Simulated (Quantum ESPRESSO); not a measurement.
Computed results, one entry a study.

```
Angle-resolved view of the (110) face of bcc W (10-atom slab)
1.0
     3.16500    0.00000    0.00000
     1.58250    2.23799    0.00000
     0.00000    0.00000   34.14194
W
10
Direct
  0.00000 0.00000 0.79339
  0.50000 0.00000 0.73039
  0.00000 0.00000 0.66409
  0.50000 0.00000 0.59832
  0.00000 0.00000 0.53277
  0.50000 0.00000 0.46723
  0.00000 0.00000 0.40168
  0.50000 0.00000 0.33591
  0.00000 0.00000 0.26961
  0.50000 0.00000 0.20661
# method: DFT, PBEsol, plane waves, ultrasoft GBRV pseudopotentials, scalar-relativistic
# program: Quantum ESPRESSO 7.5
# settings of one run: cutoff 544.2 eV, 16×16×1 k-mesh, fd occupations, smearing width 0.05 eV, gbrv-pbesol-1.5, 80 bands, photon energies (21.2, 100, 1486.7, 2984.3, 8047.8) eV, gaussian fwhm 0.1 eV, lorentzian fwhm at zero 0.1 eV, lorentzian slope 0.03 eV per eV, sample temperature 300 K, light unpolarised, analyser angle 45 deg from the beam (unpolarised) or the polarisation (linear), emission gaussian fwhm 0.8 eV, emission angle 75 deg from the normal, DOS method Gaussian
# notes: Against experiment, the work function is 4.91 eV here and 5.25 eV measured (quoted in “Viable thermionic emission from graphene-covered metals”, 2012, arxiv:1204.5260), 0.34 eV lower in the calculation. Papers on this face give 5.22 to 5.25 eV, so a single measurement carries that much doubt. Spin–orbit coupling is left out, which matters for the heavy atoms here.
# work function: 4.91 eV
# W 5d centre of the filled part above −10 eV, from the plotted curve, middle: -3.17 eV
# W 5d centre of the filled part above −10 eV, from the plotted curve, layer 3: -3.14 eV
# W 5d centre of the filled part above −10 eV, from the plotted curve, layer 1: -2.47 eV
```

Wall times in the study that this comes from, which may hold more runs than are used here (PBEsol, W, 10 atoms, cutoff 544.2 eV), on shared hosts:

| program | run | k-mesh | hardware | wall time |
| --- | --- | --- | --- | --- |
| Quantum ESPRESSO's pw.x | SCF | 16×16×1 | 4 MPI ranks of Arm Neoverse V2 | 7.4 min |
| Quantum ESPRESSO's pp.x and average.x | post-processing | 16×16×1 | 1 thread of Arm Neoverse V2 | 1.9 s |
| Quantum ESPRESSO's projwfc.x | projections | 16×16×1 | 4 MPI ranks of Arm Neoverse V2 | 8.6 s |
| Quantum ESPRESSO's pw.x | bands at fixed density | – | 4 MPI ranks of Arm Neoverse V2 | 2.6 min |

Each time is that of one step. Some steps read the files of earlier runs, which need not all be listed here.

[Logs are printed without paths, hosts, clocks, repeated set-up lines and the standing remarks that a program may print on its own settings, such as how far it seeks lower states.]

[Hosts, paths, dates, database ids (printed as entryN), source tags and the programs' standing remarks are cut or masked in the printed files.]

[Maps of the electrostatic potential energy from the unnamed code leave out the sawtooth potential of an applied field or a dipole correction, so their vacuum need not be flat; work functions include it.]
